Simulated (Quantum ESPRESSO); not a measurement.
**EuO: parallel and opposed starts**

Wanted: the moments of EuO and the energy of each order that was tried.

Method: PBE with U = 6 eV on Eu f (atomic projectors); plane waves with SSSP 1.3 efficiency PBE potentials, no spin-orbit coupling, in Quantum ESPRESSO 7.5.

This is a report of a sequence of runs, with most program output left out.

### 1. The structure

Symmetry: Fm-3m, No. 225, cubic system. Conventional cell: a = 5.144 Å, b = 5.144 Å, c = 5.144 Å, α = 90.00°, β = 90.00°, γ = 90.00°. Eu has 6 O at 2.57 Å nearest. Nearest to O lie 6 Eu at 2.57 Å. Farther neighbours and most contacts between anions are not listed.

The cell comes from the Crystallography Open Database.

### 2. Start 1: ferro +

The signs are those of the starting moments on the seeded atoms, the atoms that are given a moment.

Contents of pw.in:

```
&CONTROL
  calculation = 'scf'
  prefix = 'pwscf'
  outdir = './tmp'
  pseudo_dir = './pseudo'
  disk_io = 'nowf'
/
&SYSTEM
  ibrav = 0
  celldm(1) = 8
  nat = 2
  ntyp = 2
  ecutwfc = 55
  ecutrho = 440
  nbnd = 22
  occupations = 'smearing'
  smearing = 'fd'
  degauss = 0.00367493
  nspin = 2
  starting_magnetization(1) = 0.4118
  starting_magnetization(2) = 0
/
&ELECTRONS
  conv_thr = 4d-09
  electron_maxstep = 150
  mixing_beta = 0.3
/
ATOMIC_SPECIES
Eu    151.9640 Eu.paw.z_17.atompaw.wentzcovitch.v1.2.upf
O      15.9990 O.pbe-n-kjpaw_psl.0.1.UPF
CELL_PARAMETERS alat
   0.0000000000000    0.6075351382789    0.6075351382789
   0.6075351382789    0.0000000000000    0.6075351382789
   0.6075351382789    0.6075351382789    0.0000000000000
ATOMIC_POSITIONS crystal
Eu      0.0000000000    0.0000000000    0.0000000000
O       0.5000000000    0.5000000000    0.5000000000
K_POINTS automatic
8 8 8 0 0 0
HUBBARD {atomic}
U Eu-4f 6.0000
```

Command:

```console
$ OMP_NUM_THREADS=1 mpirun -n 4 pw.x -nk 4 -in pw.in > pw.out
```

It took 17 s on 4 MPI ranks of Intel Xeon 6975P-C (Granite Rapids), shared host; peak memory 0.7 GiB; 68 s of CPU time.

Spin moment in the atom's sphere by atom:

| atom | spin moment in the atom's sphere (μB) |
| --- | --- |
| Eu1 | 6.73 |
| O2 | -0.09 |

Read from the output:

```
smearing term TS       : 9.61e-4 eV
magnetization          : 7 μB
absolute magnetization : 7.207 μB
final state            : ferromagnetic
```

### 3. Start 2: antiferro q=(0,1/2,1/2) +−

This order needs a doubled cell of 4 atoms. The wavevector q is in fractions of the reciprocal vectors of the crystal's primitive cell, as the cells of these inputs are built from it; moments change sign between cells as cos(2π q·R).

Contents of pw.in:

```
&CONTROL
  calculation = 'scf'
  prefix = 'pwscf'
  outdir = './tmp'
  pseudo_dir = './pseudo'
  disk_io = 'nowf'
/
&SYSTEM
  ibrav = 0
  celldm(1) = 8
  nat = 4
  ntyp = 3
  ecutwfc = 55
  ecutrho = 440
  nbnd = 32
  occupations = 'smearing'
  smearing = 'fd'
  degauss = 0.00367493
  nspin = 2
  starting_magnetization(1) = 0.4118
  starting_magnetization(2) = -0.4118
  starting_magnetization(3) = 0
/
&ELECTRONS
  conv_thr = 8d-09
  electron_maxstep = 150
  mixing_beta = 0.3
/
ATOMIC_SPECIES
Eu1   151.9640 Eu.paw.z_17.atompaw.wentzcovitch.v1.2.upf
Eu2   151.9640 Eu.paw.z_17.atompaw.wentzcovitch.v1.2.upf
O      15.9990 O.pbe-n-kjpaw_psl.0.1.UPF
CELL_PARAMETERS alat
   0.0000000000000    0.6075351382789    0.6075351382789
   1.2150702765578    0.0000000000000    1.2150702765578
   1.2150702765578    0.6075351382789    0.6075351382789
ATOMIC_POSITIONS crystal
Eu1     0.0000000000    0.0000000000    0.0000000000
Eu2     0.0000000000    0.5000000000    0.0000000000
O       0.5000000000    0.0000000000    0.5000000000
O       0.5000000000    0.5000000000    0.5000000000
K_POINTS automatic
8 4 8 0 0 0
HUBBARD {atomic}
U Eu1-4f 6.0000
U Eu2-4f 6.0000
```

Elapsed: 84 s, on 4 MPI ranks; peak memory 1.4 GiB; 5.6 min of CPU time.

Spin moment in the atom's sphere by atom:

```csv
atom,spin moment in the atom's sphere (μB)
Eu1,6.71
Eu2,-6.71
O3,0.03
O4,-0.03
```

Numbers from this step:

- smearing term TS: 4.15e-4 eV
- magnetization: 0 μB
- absolute magnetization: 14.01 μB
- final state: antiferromagnetic

### 4. Run 3, typed as antiferro q=(0,0,1/2) +−

This order needs a doubled cell of 4 atoms.

Changes to pw.in since step 3:

```diff
@@ -34,11 +34,11 @@
    0.0000000000000    0.6075351382789    0.6075351382789
-   1.2150702765578    0.0000000000000    1.2150702765578
-   1.2150702765578    0.6075351382789    0.6075351382789
+   0.6075351382789    0.0000000000000    0.6075351382789
+   1.2150702765578    1.2150702765578    0.0000000000000
 ATOMIC_POSITIONS crystal
 Eu1     0.0000000000    0.0000000000    0.0000000000
-Eu2     0.0000000000    0.5000000000    0.0000000000
-O       0.5000000000    0.0000000000    0.5000000000
-O       0.5000000000    0.5000000000    0.5000000000
+Eu2     0.0000000000    0.0000000000    0.5000000000
+O       0.5000000000    0.5000000000    0.2500000000
+O       0.5000000000    0.5000000000    0.7500000000
 K_POINTS automatic
-8 4 8 0 0 0
+8 8 4 0 0 0
 HUBBARD {atomic}
```

The job ended after 59 s (4 MPI ranks; peak memory 1.3 GiB).

Spin moment in the atom's sphere by atom:

```
atom  spin moment in the atom's sphere (μB)
 Eu1                                   6.72
 Eu2                                  -6.72
  O3                                   0.00
  O4                                   0.00
```

Read from the output:

```
smearing term TS       : 1.66e-4 eV
magnetization          : 0 μB
absolute magnetization : 14.03 μB
final state            : antiferromagnetic
```

### 5. Run 4 (no spin polarisation)

Contents of pw.in:

```
&CONTROL
  calculation = 'scf'
  prefix = 'pwscf'
  outdir = './tmp'
  pseudo_dir = './pseudo'
  disk_io = 'nowf'
/
&SYSTEM
  ibrav = 0
  celldm(1) = 8
  nat = 2
  ntyp = 2
  ecutwfc = 55
  ecutrho = 440
  nbnd = 18
  occupations = 'smearing'
  smearing = 'fd'
  degauss = 0.00367493
/
&ELECTRONS
  conv_thr = 4d-09
  electron_maxstep = 150
  mixing_beta = 0.3
/
ATOMIC_SPECIES
Eu    151.9640 Eu.paw.z_17.atompaw.wentzcovitch.v1.2.upf
O      15.9990 O.pbe-n-kjpaw_psl.0.1.UPF
CELL_PARAMETERS alat
   0.0000000000000    0.6075351382789    0.6075351382789
   0.6075351382789    0.0000000000000    0.6075351382789
   0.6075351382789    0.6075351382789    0.0000000000000
ATOMIC_POSITIONS crystal
Eu      0.0000000000    0.0000000000    0.0000000000
O       0.5000000000    0.5000000000    0.5000000000
K_POINTS automatic
8 8 8 0 0 0
HUBBARD {atomic}
U Eu-4f 6.0000
```

The job ended after 91 s (4 MPI ranks; peak memory 0.65 GiB).

Residual by cycle:

cycle, log10 residual and a bar from the least value:
```
        1        0.8 ##############################
       15       -0.1 ################
       28        0.4 #######################
       42       -1.2 
       55       -0.6 ##########
       69       -0.3 #############
       82        0.3 #######################
       96        0.5 #########################
      109        0.2 #####################
      123        0.2 #####################
      136        0.0 #################
      150        0.2 #####################
```

The run stopped without converging, so none of its numbers is a property of the system.

After 150 cycles the residual stands at 1.7, against 0.065 at cycle 76 and a least value of 0.0023. The cap of 150 cycles in the input ended the loop.

### 6. Ranking

An order is kept where moments of 0.15 μB or more survive with the typed signs; meshes match where a doubled cell samples the same k points as the first cell.

Orders:

```csv
start,final state,typed order kept,energy over the lowest (meV a seeded atom),largest site moment (μB),net moment (μB a cell of the first run),mesh matched,CPU time (s)
ferro +,ferromagnetic,yes,0,6.727,7,yes,67.69
"antiferro q=(0,1/2,1/2) +-",antiferromagnetic,yes,30.42,6.711,0,yes,333.1
"antiferro q=(0,0,1/2) +-",antiferromagnetic,yes,29.82,6.717,0,yes,236.9
```

### 7. A Heisenberg model

E = −Σ J e·e over ordered pairs of unit vectors, so each pair counts twice. As many shells are taken as there are differences of energy, so the couplings are solved for and no residual tests the model; further shells are folded in, and shells whose pairs keep their relative signs in all orders cancel and are not probed. Couplings from the energies:

| pair | distance (Å) | neighbours an atom | J (meV) |
| --- | --- | --- | --- |
| Eu-Eu | 3.637 | 12 | 1.902 |
| Eu-Eu | 5.144 | 6 | 0.5833 |

### 8. Occupations of the corrected shells in the lowest state

Occupations of the Hubbard shells:

```csv
block,type,shell,spin,electrons,occupation numbers
1,Eu,4f,up,6.9,0.981 0.983 0.983 0.983 0.990 0.990 0.990
1,Eu,4f,down,0.0223,0.000 0.002 0.002 0.002 0.005 0.005 0.005
```

### 9. Outcome

| Item | Value |
| --- | --- |
| lowest state found | ferromagnetic (from ferro +) |
| largest site moment | 6.73 μB |
| next state with moments | antiferromagnetic, 29.8 meV a seeded atom higher |
| J of the weightiest shell (Eu-Eu, 3.64 Å; E = −Σ J e·e, ordered pairs) | 1.90 meV |

**Reading.** The largest moment changes by 0.23 % between the kept orders, as for well localised moments. Only these 3 starts were compared; other wavevectors, canted and longer-period orders were not. 1 further start did not converge. The 4f shell is half filled, so the spin-only picture is fair.

[Logs and program files are shortened in this print: banners, set-up blocks, solver, clock and traceback lines can be left out without a mark of their own.]

[Logs are printed without paths, hosts, clocks, repeated set-up lines and the standing remarks that a program may print on its own settings, such as how far it seeks lower states.]

[Hosts, paths, dates, database ids (printed as entryN), source tags and the programs' standing remarks are cut or masked in the printed files.]

[Where a cell is said to come from a database of computed structures, the database is the Materials Project.]
